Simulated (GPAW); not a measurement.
Two runs on CuI (P6_3mc).

It takes space group P6_3mc (No. 186, hexagonal). The conventional cell has a = 4.310 Å, b = 4.310 Å, c = 7.090 Å, α = 90.00°, β = 90.00°, γ = 120.00°. Cu has 4 I at 2.62 to 2.73 Å nearest. I has 4 Cu at 2.62 to 2.73 Å nearest. Farther neighbours and most contacts between anions are not listed.

```xyz
4
Lattice="4.3100 0.0000 0.0000 -2.1550 3.7326 0.0000 0.0000 0.0000 7.0900" Properties=species:S:1:pos:R:3 pbc="T T T"
Cu    0.0000    2.4884    0.0000
Cu    2.1550    1.2442    3.5450
I     0.0000    2.4884    2.7297
I     2.1550    1.2442    6.2747
```

The cell and positions come from the Crystallography Open Database and are kept as given unless a step says otherwise. This is not the form that CuI usually takes at ambient conditions. Spin-orbit coupling is left out unless a run names it.

The first (GPAW, G0W0 on LDA, PAW, 3×3×2 mesh, 86 bands, screening to 48 eV, Godby-Needs plasmon pole) moved the gap on the mesh from 0.94 eV to 2.64 eV.

Q: What gap does the second give (GPAW, one-shot PBE0 on LDA, PAW, 3×3×2 mesh, static)?

3.83 eV, that is +1.19 eV from the first. A hybrid holds a fixed share of exchange, and no screening is computed.

The 3×3×2 mesh is coarse for this cell, which bears on the long-range parts of exchange and screening.

Wall times in the study that this comes from, which may hold more runs than are used here (GPAW, CuI, 4 atoms, cutoff 600 eV), all on 4 MPI ranks of Arm Neoverse V2, shared host:

| run | level | k-mesh | bands | screening cutoff | frequencies | wall time |
| --- | --- | --- | --- | --- | --- | --- |
| SCF | LDA | 6×6×4 | – | – | – | 10 s |
| states at fixed density | LDA | 3×3×2 | 195 | – | – | 48 s |
| G0W0 | LDA | 3×3×2 | 86 | 48 eV | plasmon pole | 12 s |
| hybrid levels | PBE0 on LDA | 3×3×2 | – | – | – | 2.6 s |

Each time is that of one step. Some steps read the files of earlier runs, which need not all be listed here.

[Paths, hosts, dates, memory and timing lines, banners, echoed tables and standing remarks are left out of the program output.]

[Logs are printed without paths, hosts, clocks, repeated set-up lines and the standing remarks that a program may print on its own settings, such as how far it seeks lower states.]

[Runs of the session that timed out or met a known fault of the program may be left out.]

[Hosts, paths, dates, database ids (printed as entryN), source tags and the programs' standing remarks are cut or masked in the printed files.]
